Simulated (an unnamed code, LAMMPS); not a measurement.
## Convergence of a linear-scaling basis for glassy 76SiO2-9BaO-7SrO-4Li2O-4ZrO2 (mol %) (128 atoms)

Aim: test how closely localised support functions follow the reference on glassy 76SiO2-9BaO-7SrO-4Li2O-4ZrO2 (mol %) (128 atoms), and at what cost. A setting counts as converged where the r.m.s. difference of forces stays under 1 % of the r.m.s. force.

Method: Kohn-Sham DFT, PBE, PAW (set soft_2), plane waves, in the unnamed code.

## (1) Set-up

The cell holds 128 atoms: 34 Si, 4 Ba, 3 Sr, 4 Li, 2 Zr and 81 O. Cell: a = 12.093 Å, b = 12.093 Å, c = 12.093 Å, α = 90.0°, β = 90.0°, γ = 90.0°. 128 atoms (34 Si, 4 Ba, 3 Sr, 4 Li, 2 Zr, 81 O) placed at random at 2.87 g/cm³, melted at 4000 K for 10 ps at fixed volume with the Morse and Coulomb pair potential with partial charges (Pedone, Malavasi, Menziani, Cormack and Segre, J. Phys. Chem. B 110, 11780 (2006)). Quenched from 4000 K to 300 K at 100 K/ps and fixed volume, held 10 ps at zero pressure, then minimised at fixed cell.

What the set-up can't give: The quench rate of 100 K/ps is orders of magnitude faster than experiment, which tends to freeze in extra defects. The network of bonds at the start is that of the classical potential that made the cell, and needn't be the one that DFT or experiment would give. Sampling is at Γ alone, for a cell whose shortest periodic width is 12 Å. Spin–orbit coupling is left out, which matters for the levels of the heavy elements.

## (2) How the cell was made

A classical potential supplies the starting structure, since it reaches far longer times than DFT.

This step: classical MD, Morse and Coulomb pair potential with partial charges (Pedone, Malavasi, Menziani, Cormack and Segre, J. Phys. Chem. B 110, 11780 (2006)) (LAMMPS 22 Jul 2025 - Update 4).

File in.lmp:

```
# melt-quench of Si34Ba4Sr3Li4Zr2O81
units metal
atom_style charge
boundary p p p
region box block 0 12.3779 0 12.3779 0 12.3779
create_box 6 box
mass 1 28.0850   # Si
mass 2 137.3270   # Ba
mass 3 87.6200   # Sr
mass 4 6.9400   # Li
mass 5 91.2240   # Zr
mass 6 15.9990   # O
create_atoms 1 random 34 82850 NULL overlap 1.5 maxtry 2000
create_atoms 2 random 4 82857 NULL overlap 1.5 maxtry 2000
create_atoms 3 random 3 82864 NULL overlap 1.5 maxtry 2000
create_atoms 4 random 4 82871 NULL overlap 1.5 maxtry 2000
create_atoms 5 random 2 82878 NULL overlap 1.5 maxtry 2000
create_atoms 6 random 81 82885 NULL overlap 1.5 maxtry 2000
pair_style hybrid/overlay pedone 5.5 coul/long 8.0
pair_coeff * * coul/long
pair_coeff 1 6 pedone 0.340554 2.006700 2.100000 1   # Si-O
pair_coeff 2 6 pedone 0.065011 1.547596 3.393410 5   # Ba-O
pair_coeff 3 6 pedone 0.019623 1.886000 3.328330 3   # Sr-O
pair_coeff 4 6 pedone 0.001114 3.429506 2.681360 1   # Li-O
pair_coeff 5 6 pedone 0.206237 2.479675 2.436997 1   # Zr-O
pair_coeff 6 6 pedone 0.042395 1.379316 3.618701 22   # O-O
set type 1 charge 2.4
set type 2 charge 1.2
set type 3 charge 1.2
set type 4 charge 0.6
set type 5 charge 2.4
set type 6 charge -1.2
kspace_style pppm 1.0e-4
neigh_modify delay 0 every 1 check yes
# [... 22 lines left out ...]
thermo 1666
fix md all npt temp 300 300 0.2 iso 0 0 2
run 5000 post no
unfix md
thermo 100
min_style cg
minimize 0 1e-3 2000 20000
write_dump all custom glass.dump id type xs ys zs modify sort id
```

Launch:

```
$ lmp -in in.lmp -log none -nocite
```

Numbers of over 12 decimals in the logs are rounded to 6 here.

The program printed:

```text
LAMMPS (22 Jul 2025 - Update 4)
Created orthogonal box = (0 0 0) to (12.3779 12.3779 12.3779)
Created 34 atoms
Created 4 atoms
Created 3 atoms
Created 4 atoms
Created 2 atoms
Created 81 atoms
PPPM initialization ...
  G vector (1/distance) = 0.39108419
  grid = 15 15 15
  estimated relative force accuracy = 3.8137951e-05
   Step          Time           Temp          PotEng         Press         Density
         0   0              0             -2.1031627      610383.43      2.8660166
       100   0.2            0             -15.650934     -26279.676      2.8660166
       106   0.212          0             -15.662794     -27430.489      2.8660166
[... 40 lines left out ...]
     28322   56.644         296.12547     -15.759074     -1300.4643      3.0579984
     29500   59             313.95216     -15.764897      5783.895       3.0737013
   Step          Time           Temp          PotEng         Press         Density
     29500   59             313.95216     -15.764898      5782.0657      3.0737013
     29519   59.038         313.95216     -15.800243      3961.446       3.0737013
Minimization stats:
  Stopping criterion = linesearch alpha is zero
  Energy initial, next-to-last, final =
     -15.7648984051986  -15.8002430683698  -15.8002430683698
  Force two-norm initial, final = 14.447968 0.50019868
  Iterations, force evaluations = 19 71
```

## (3) Plane-wave single point

The first run fixes the reference, at a cutoff of 420 eV.

File input.yaml:

```yaml
crystal:
  lattice:
    - [12.09259, 0.0, 0.0]
    - [0.0, 12.09259, 0.0]
    - [0.0, 0.0, 12.09259]
  atoms:
    - { symbol: Si, position: [0.48329, 0.95339, 0.30682] }
    - { symbol: Si, position: [0.43926, 0.01319, 0.94553] }
    - { symbol: Si, position: [0.91924, 0.422, 0.61458] }
    - { symbol: Si, position: [0.43566, 0.81399, 0.78712] }
    - { symbol: Si, position: [0.28617, 0.14475, 0.78245] }
    - { symbol: Si, position: [0.11354, 0.6067, 0.00626] }
    - { symbol: Si, position: [0.4426, 0.5485, 0.84974] }
    - { symbol: Si, position: [0.01278, 0.84206, 0.04381] }
    - { symbol: Si, position: [0.37727, 0.13029, 0.16018] }
    - { symbol: Si, position: [0.34078, 0.50525, 0.07812] }
    - { symbol: Si, position: [0.99597, 0.71996, 0.42137] }
    - { symbol: Si, position: [0.60388, 0.98473, 0.66553] }
    - { symbol: Si, position: [0.38757, 0.45835, 0.3246] }
    - { symbol: Si, position: [0.28525, 0.86037, 0.42432] }
    - { symbol: Si, position: [0.04181, 0.16499, 0.7936] }
    - { symbol: Si, position: [0.75666, 0.78295, 0.07994] }
    - { symbol: Si, position: [0.72129, 0.27571, 0.37964] }
    - { symbol: Si, position: [0.78766, 0.3758, 0.06773] }
    - { symbol: Si, position: [0.99843, 0.91875, 0.78705] }
    - { symbol: Si, position: [0.19677, 0.30001, 0.13326] }
    - { symbol: Si, position: [0.71502, 0.95102, 0.42089] }
    - { symbol: Si, position: [0.67378, 0.02567, 0.04458] }
    - { symbol: Si, position: [0.09533, 0.92287, 0.27753] }
    - { symbol: Si, position: [0.59866, 0.2371, 0.15533] }
    - { symbol: Si, position: [0.07117, 0.23591, 0.53352] }
    - { symbol: Si, position: [0.49067, 0.48173, 0.54382] }
    - { symbol: Si, position: [0.89592, 0.13051, 0.0733] }
    - { symbol: Si, position: [0.72637, 0.51484, 0.48499] }
    - { symbol: Si, position: [0.86885, 0.76428, 0.64829] }
    - { symbol: Si, position: [0.04915, 0.60662, 0.74599] }
    - { symbol: Si, position: [0.91762, 0.10575, 0.34019] }
    - { symbol: Si, position: [0.76713, 0.70604, 0.32376] }
    [... 90 atom lines left out ...]
    - { symbol: O, position: [0.8459, 0.51644, 0.54645] }
    - { symbol: O, position: [0.82913, 0.33876, 0.65669] }
    - { symbol: O, position: [0.46039, 0.36076, 0.57173] }
    - { symbol: O, position: [0.93452, 0.76286, 0.53264] }
    - { symbol: O, position: [0.97583, 0.05039, 0.78194] }
    - { symbol: O, position: [0.56952, 0.03079, 0.96066] }
kpoints:
  mp_grid: { grid: [1, 1, 1] }
hamiltonian:
  xc: pbe
scf:
  occupations: { method: fermi_dirac, width: 0.05 }
output:
  forces: true
  stress: true
  populations: intrinsic
  dos:
    method: { smearing: { sigma: 0.15 } }
    de: 0.1
    projected: { site_lists: { Ba: [Ba], Li: [Li], O: [O], Si: [Si], Sr: [Sr] } }
  eigenvalues: true
  write_density: true
  write_potential: true
  volumetric_format: npy
```

Launch:

```
$ dft run input.yaml --threads 8 --pin off --max-ram 15872MiB --backend cpu --events-out ev --progress --plain --runs-dir out
```

The program printed:

```text
Engine: dft, aarch64-unknown-linux-gnu
Pseudopotentials: kind: paw
Pseudopotential: Si, paw, valence charge 4, recommended cutoff 420 eV (normal), Si.paw
Pseudopotential: Ba, paw, valence charge 10, recommended cutoff 420 eV (normal), Ba.paw
Pseudopotential: Sr, paw, valence charge 10, recommended cutoff 420 eV (normal), Sr.paw
Pseudopotential: Li, paw, valence charge 3, recommended cutoff 420 eV (normal), Li.paw
Pseudopotential: Zr, paw, valence charge 12, recommended cutoff 420 eV (normal), Zr.paw
Pseudopotential: O, paw, valence charge 6, recommended cutoff 420 eV (normal), O.paw
Functional definition: PBE
  parameter kappa = 0.804
  parameter beta = 0.066725
  exchange = pbe_x(kappa = kappa, mu = beta*pi^2/3)
  correlation = pbe_c(beta = beta)
Crystal: 128 atoms, lattice volume = 1768.308 Å³
Basis set: ecut = 420 eV, 34505 PW (Γ), exchange–correlation on 162×162×162 points (8 copies of the dense FFT grid, shifted against one another)
Bands: 492, of which v1, the nominal top of the filled ones, is band 364 counted from 1 (363 counted from 0)
Symmetry: 1 space group operations
Space group: P1 (ITA 1), of the structure as read, at distance tolerance 1.2e-4 Å
k-points: 1
Non-local potential: Si, projectors of the file, l = 0: 2, l = 1: 2, l = 2: 2
Non-local potential: Ba, projectors of the file, l = 0: 3, l = 1: 2, l = 2: 2, l = 3: 2
Non-local potential: Sr, projectors of the file, l = 0: 3, l = 1: 2, l = 2: 2
Non-local potential: Li, projectors of the file, l = 0: 3, l = 1: 2, l = 2: 1
Non-local potential: Zr, projectors of the file, l = 0: 3, l = 1: 2, l = 2: 2, l = 3: 2
Non-local potential: O, projectors of the file, l = 0: 2, l = 1: 2, l = 2: 1
PAW form: soft (Blöchl's): semilocal exchange-correlation on the pseudo side does not see the compensation charge
PAW one-centre angular grid: Si, 110 points (default); XC on 64 Gauss nodes
PAW one-centre angular grid: Ba, 194 points (default); XC on 64 Gauss nodes
PAW one-centre angular grid: Sr, 110 points (default); XC on 64 Gauss nodes
PAW one-centre angular grid: Li, 110 points (default); XC on 64 Gauss nodes
PAW one-centre angular grid: Zr, 590 points (default); XC on 64 Gauss nodes
PAW one-centre angular grid: O, 110 points (default); XC on 64 Gauss nodes
Initial density: superposition of atomic densities (neutral atoms: chi_scale 0, normalization atom), corrected by the library's trained network
Initial wavefunctions: pseudopotential atomic-orbital guess
Functional: x = pbe(κ = 0.804, μ = 0.219515), c = pbe(β = 0.066725)
SCF iter   1: F=—  HF=-111341.134275 eV  |F-HF|=—  |Δ(HF+E_count)|=         —  Δρ=2.34e-3  dr2=1.46e-1  ethr=1.77e-3  ⟨swp⟩=7.0  Hψ=2541  notcnv=0  defer=99
preconditioner: auto → Resta (q_TF=auto, 2.353 Å⁻¹)  ε∞=3.3  [insulator: Δε(μ)=3.509 eV  Ē_g=15.269 eV  σ=0.050 eV  W_gap=1.00  n_scr=388 (ndim 8)  ℏωp=23.2 eV  f_vac=0.136  D(μ)=0.00/eV (n_scr^D=0)  ε∞_Penn≈3.3]
SCF iter   2: F=—  HF=-111341.126792 eV  |F-HF|=—  |Δ(HF+E_count)|=   7.48e-3  Δρ=1.23e-3  dr2=3.48e-2  ethr=2.00e-5  ⟨swp⟩=2.0  Hψ=930  notcnv=0  defer=106
SCF iter   3: F=—  HF=-111341.126614 eV  |F-HF|=—  |Δ(HF+E_count)|=   1.78e-4  Δρ=5.62e-4  dr2=9.84e-3  ethr=4.78e-6  ⟨swp⟩=2.0  Hψ=659  notcnv=0  defer=106
SCF iter   4: F=—  HF=-111341.125431 eV  |F-HF|=—  |Δ(HF+E_count)|=   1.18e-3  Δρ=1.86e-4  dr2=8.38e-4  ethr=1.35e-6  ⟨swp⟩=2.0  Hψ=659  notcnv=0  defer=106
SCF iter   5: F=—  HF=-111341.125444 eV  |F-HF|=—  |Δ(HF+E_count)|=   1.34e-5  Δρ=1.12e-4  dr2=2.00e-4  ethr=1.15e-7  ⟨swp⟩=2.0  Hψ=660  notcnv=0  defer=106
SCF iter   6: F=—  HF=-111341.125455 eV  |F-HF|=—  |Δ(HF+E_count)|=   1.02e-5  Δρ=3.47e-5  dr2=1.98e-5  ethr=2.75e-8  ⟨swp⟩=2.0  Hψ=680  notcnv=0  defer=106
SCF iter   7: F=—  HF=-111341.129449 eV  |F-HF|=—  |Δ(HF+E_count)|=   3.99e-3  Δρ=1.39e-5  dr2=3.00e-6  ethr=2.72e-9  ⟨swp⟩=2.0  Hψ=854  notcnv=0  defer=119
SCF iter   8: F=—  HF=-111341.129450 eV  |F-HF|=—  |Δ(HF+E_count)|=   1.61e-6  Δρ=7.74e-6  dr2=9.03e-7  ethr=4.13e-10  ⟨swp⟩=2.0  Hψ=718  notcnv=0  defer=119
SCF iter   9: F=-111341.129450 eV  HF=-111341.129450 eV  |F-HF|=1.68e-8  |Δ(HF+E_count)|=   6.25e-8  Δρ=1.92e-6  dr2=6.20e-8  ethr=1.37e-11  ⟨swp⟩=21.0  Hψ=4895  notcnv=0
SCF 1 converged in 9 iterations: F = -111341.129450 eV  dr2 = 6.20e-8
  greatest PAW one-centre occupation: 1.000 electrons in one spin orbital (limit 2), on the Li atom at site 44 (counted from 0), in its partial waves of l = 0
SCF converged after 9 iterations
Free energy (F): -111341.129450 eV
Harris-Foulkes:  -111341.129450 eV  (|F-HF|=1.68e-8)
Internal energy: -111341.129450 eV  (E = F + TS)
E sigma→0 (E₀):  -111341.129450 eV
Fermi energy:    6.538101 eV
--- Per-component energies (eV) ---
  E_band       = -3461.194388
  E_kinetic    = 18179.779469
  E_local      = -49762.990026  (includes V_loc(G=0)·N_el)
  E_nonlocal   = 5573.829021
  E_hartree    = 18442.215540
  E_xc         = -9495.478347
  E_vxc        = -10793.041142  (∫ρ·V_xc dr)
  E_paw        = -65296.208911  (= ΣΔE_a)
  E_vpaw       = -3543.407246  (= ΣTr[D̂ρ^β])
  E_aug_tail   = 0.207726  (compensation charges beyond the density's cutoff)
  E_ewald      = -28982.483922
  E_smearing   = -0.000000  (= −TS)
  E_closure    = -0.000000  (closes the sum)
  Σ components = -111341.129450   (vs F -111341.129450, Δ=0.00e0)
--- Forces (eV/Å), atoms counted from 1 ---
  atom   1  Si    -0.05743774    -0.96593132     0.07279598
  atom   2  Si     0.42786369     0.37899124     0.00499721
  atom   3  Si    -0.23074764    -0.10716128    -0.17275739
  atom   4  Si    -0.05833740     1.58790880    -0.43182926
  atom   5  Si    -1.85674981    -0.73436363     0.52228390
  atom   6  Si    -0.03161567    -1.33020065    -1.37945783
  atom   7  Si    -1.83676753    -0.33537923     0.26742669
  atom   8  Si    -0.90224083    -0.49975263    -0.23587364
  atom   9  Si     2.42113775     0.00158628    -1.24737520
  atom  10  Si    -1.70047988    -1.06464448     0.42520159
  atom  11  Si    -0.49003983     0.82589172     0.74028189
  atom  12  Si    -0.57412592     0.21624818    -0.25577640
  atom  13  Si     0.11311203    -0.65722396     0.87795701
  atom  14  Si    -0.05447572    -0.50071563    -0.07146988
[...]
atom 127  O     -1.91897000    -0.54673272    -0.05448341
  atom 128  O      0.39804612     0.14420980    -1.42141339
  max |Σ_I F_I| component: 5.61e-5 eV/Å
--- Stress (GPa, compression-positive) ---
        4.802715      -0.184202      -1.118149
       -0.184203       5.788868       1.989995
       -1.118148       1.989994       4.367849
  P = ⅓ Tr σ = 4.9865 GPa (49.865 kbar)
--- Band table (eV) ---
  k-point 0: bands = ["-43.6319", "-43.5535", "-40.1332", "-39.1305", [... 476 levels ...], "13.6435", "13.6628", "13.6814", "13.7024", "13.7187", "13.7360", "13.7669", "13.7851", "13.8051", "13.8281", "13.8692", "13.8931"]
--- intrinsic populations: 128 sites ---
  site symbol       q [e]
     0     Si      2.3387
     1     Si      2.2392
     2     Si      2.3358
[...]
127      O      6.8999
  spilling = -0.000000 (of n_electrons = 728.000000)
```

Run time: 26 s. Hardware: 8 threads of Arm Neoverse V1, shared host; peak memory 2.8 GiB.

In the SCF lines HF is the Harris–Foulkes energy and dr2 the Hartree energy of the density residual, in eV; the loop may stop once dr2 is under the threshold and the program's other checks hold. Hψ counts applications of the Hamiltonian.

Numbers from this run:

```yaml
free_energy: -111341.1295 eV
free_energy_per_atom: -869.8526 eV/atom
scf_cycles: 9
pressure: 4.986 GPa
r_m_s_force_component: 0.9904 eV/Å
longest_force: 3.743 eV/Å
fermi_energy: 6.538 eV
spacing_of_highest_filled_and_lowest_empty_level: 3.269 eV
```

The r.m.s. force component of 0.99 eV/Å and the pressure of 5.0 GPa set the scale for the differences below.

## (4) Support functions low

The cell is solved in localised support functions.

This step: Kohn-Sham DFT, PBE, PAW (set soft_2), localised support functions (low) (unnamed code).

input.yaml, the sections that differ from step 3:

```yaml
scf:
  occupations: { method: fermi_dirac, width: 0.05 }
  eigensolver: { kind: { support_functions: { accuracy: low } } }
  max_iter: 150
output:
  forces: true
  eigenvalues: true
# crystal, kpoints, hamiltonian: as in step 3
```

The program printed:

```text
Warning: scf.eigensolver.kind.support_functions: disabling space-group detection — the functions' gradient is summed over unrotated k-points, so no spatial operation reduces the k-mesh or symmetrises the density; time reversal is kept, so that k and −k are solved as one point where they differ and the mesh holds both, and exact exchange and, on two spinor components, a DFT+U term hold to it where the run has them: [...]
settings of this run that can trade accuracy for cost: scf.eigensolver.kind.support_functions; scf.eigensolver.kind.support_functions.accuracy: low [...]
[...]
Crystal: 128 atoms, lattice volume = 1768.308 Å³
Basis set: ecut = 420 eV, 34505 PW (Γ), exchange–correlation on 180×180×180 points (8 copies of the dense FFT grid, shifted against one another)
Bands: 437, of which v1, the nominal top of the filled ones, is band 364 counted from 1 (363 counted from 0)
Symmetry: 1 space group operations
k-points: 1
[...]
SCF iter   1: F=—  HF=-111329.563955 eV  |F-HF|=—  |Δ(HF+E_count)|=         —  Δρ=1.03e-1  dr2=2.22e2  ethr=1.00e-1
[...]
SCF iter  12: F=—  HF=-111341.689944 eV  |F-HF|=—  |Δ(HF+E_count)|=   5.59e-3  Δρ=3.76e-5  dr2=3.92e-5  ethr=1.69e-8  κ⁻¹=1.3e-5(r=7)
SCF iter  13: F=-111341.694332 eV  HF=-111341.694338 eV  |F-HF|=5.61e-6  |Δ(HF+E_count)|=   4.39e-3  Δρ=1.92e-5  dr2=1.30e-5  ethr=5.38e-9
SCF 1 converged in 13 iterations: F = -111341.749183 eV  dr2 = 1.30e-5
[...]
SCF converged after 13 iterations
Stability not checked: this state was not tested for a lower state beside it, because the mixer in use, unlike msr1, does not test its closes by its own steps (another_mixer; see scf.mixing.algorithm and scf.lower_state_search)
Free energy (F): -111341.749183 eV
[...]
Internal energy: -111341.749183 eV  (E = F + TS)
E sigma→0 (E₀):  -111341.749183 eV
Fermi energy:    6.538278 eV
[...]
Σ components = -111341.749183   (vs F -111341.749183, Δ=0.00e0)
--- Forces (eV/Å), atoms counted from 1 ---
  atom   1  Si    -0.05632759    -0.96421750     0.07362171
  atom   2  Si     0.42750579     0.37861164     0.00442499
  atom   3  Si    -0.23121102    -0.10659036    -0.17400847
  atom   4  Si    -0.05755839     1.58875131    -0.43277173
[...]
atom 128  O      0.39780935     0.14499902    -1.42184242
  max |Σ_I F_I| component: 8.15e-3 eV/Å
--- Band table (eV) ---
[...]
```

The job ended after 1.7 min (8 threads; peak memory 5.4 GiB).

The program notes that the band table was not solved further than the SCF left it and it switched symmetry off.

Keys that differ from the reference: support_functions.accuracy = "low" and scf.max_iter = 150.

Forces differ from the reference by 1.0 meV/Å r.m.s., 0.11 % of their size, well within a tolerance of 1 %; the energy by -4.8 meV/atom. It took 1.7 min and 13 cycles; the reference's time can't be set against it, since the two runs asked for unlike analyses.

(Continued in part 2 of 3.)

[Logs are printed without paths, hosts, clocks, repeated set-up lines and the standing remarks that a program may print on its own settings, such as how far it seeks lower states.]

[Hosts, paths, dates, database ids (printed as entryN), source tags and the programs' standing remarks are cut or masked in the printed files.]
